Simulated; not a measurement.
The system is SnS2 (model structure).

The cell holds 3 atoms: 1 Sn and 2 S. Cell: a = 3.786 Å, b = 3.786 Å, c = 18.080 Å, α = 90.0°, β = 90.0°, γ = 90.0°. All Ge replaced by Sn in a single layer of GeS2. Vacuum lies along c.

```xyz
3
Lattice="3.7864 0.0000 0.0000 0.0000 3.7864 0.0000 0.0000 0.0000 18.0800" Properties=species:S:1:pos:R:3
Sn    0.0000    1.8932    9.0400
S     0.0000    0.0000   10.5786
S     1.8932    1.8932    7.5014
```

Computed with an electronic-structure code: DFT, PBE, plane-wave PAW, default files, with spin-orbit coupling, independent-particle optical response without local fields. Run with response mesh 12×12×1, line width 0.1 eV, cutoff 420 eV, fixed occupations, spin orbit on, geometry relaxed. Values taken over the cell's volume include its vacuum. Excitons and phonon-assisted transitions are missing, and so are local fields; PBE gaps are as a rule too small, which pulls the onset down and the polarisability up.

Question: Give the absorbance of the free sheet against photon energy at this level of theory.

Light drives vertical transitions, so the absorption sets in only above the least direct gap, 1.68 eV, apart from the broadening. The most distinct maxima of the absorbance of the free sheet, E ∥ x or y lie at 4.10, 4.90, 5.60, 6.55 and 8.00 eV, the highest at 4.9 eV. It passes 3 % of its top at 1.75 eV.

The absorbance of the free sheet, E ∥ x or y has structure finer than the step of the table below, so its rows give means over 0.25 eV, whole bins alone (the curve runs from 0 to 12 eV). Peaks (eV: height): 4.100: 15.8, 4.900: 16.7, 5.600: 12.1, 6.550: 13.5, 8.000: 14.4, 9.200: 11.9, 10.900: 10.2.

Absorbance of the free sheet, E ∥ x or y against photon energy; means over each step:

photon energy (eV), absorbance of the free sheet, E ∥ x or y (%) and a bar:
```
     1.25        0.0 
     1.50        0.0 
     1.75        0.7 ##
     2.00        1.5 ###
     2.25        0.7 ##
     2.50        0.4 #
     2.75        0.3 #
     3.00        0.7 #
     3.25        1.1 ##
     3.50        1.1 ##
     3.75        5.4 ############
     4.00       13.9 ##############################
     4.25       10.6 #######################
     4.50        6.5 ##############
     4.75       12.5 ###########################
     5.00       13.6 #############################
     5.25       10.0 ######################
     5.50       11.9 ##########################
     5.75        9.4 ####################
     6.00        5.5 ############
     6.25        7.5 ################
     6.50       11.9 ##########################
     6.75       10.6 #######################
     7.00        9.8 #####################
     7.25        9.8 #####################
     7.50       11.2 ########################
     7.75       11.6 #########################
     8.00       13.8 ##############################
     8.25       12.0 ##########################
     8.50        8.5 ##################
     8.75        7.6 ################
     9.00        9.3 ####################
     9.25       10.9 #######################
     9.50        7.4 ################
     9.75        6.5 ##############
    10.00        5.9 #############
    10.25        5.7 ############
    10.50        6.6 ##############
    10.75        9.1 ####################
    11.00        9.5 #####################
    11.25        7.7 #################
    11.50        6.0 #############
    11.75        4.8 ##########
```

Measured cost: 66 s on 4 threads of Intel Xeon 6975P-C (Granite Rapids), shared host (SCF and optical response, PBE, spin-orbit, SnS2, 3 atoms, k-mesh 7×7×1, cutoff 420 eV, dense mesh 12×12×1).

[Logs are printed without paths, hosts, clocks, repeated set-up lines and the standing remarks that a program may print on its own settings, such as how far it seeks lower states.]

[Hosts, paths, dates, database ids (printed as entryN), source tags and the programs' standing remarks are cut or masked in the printed files.]
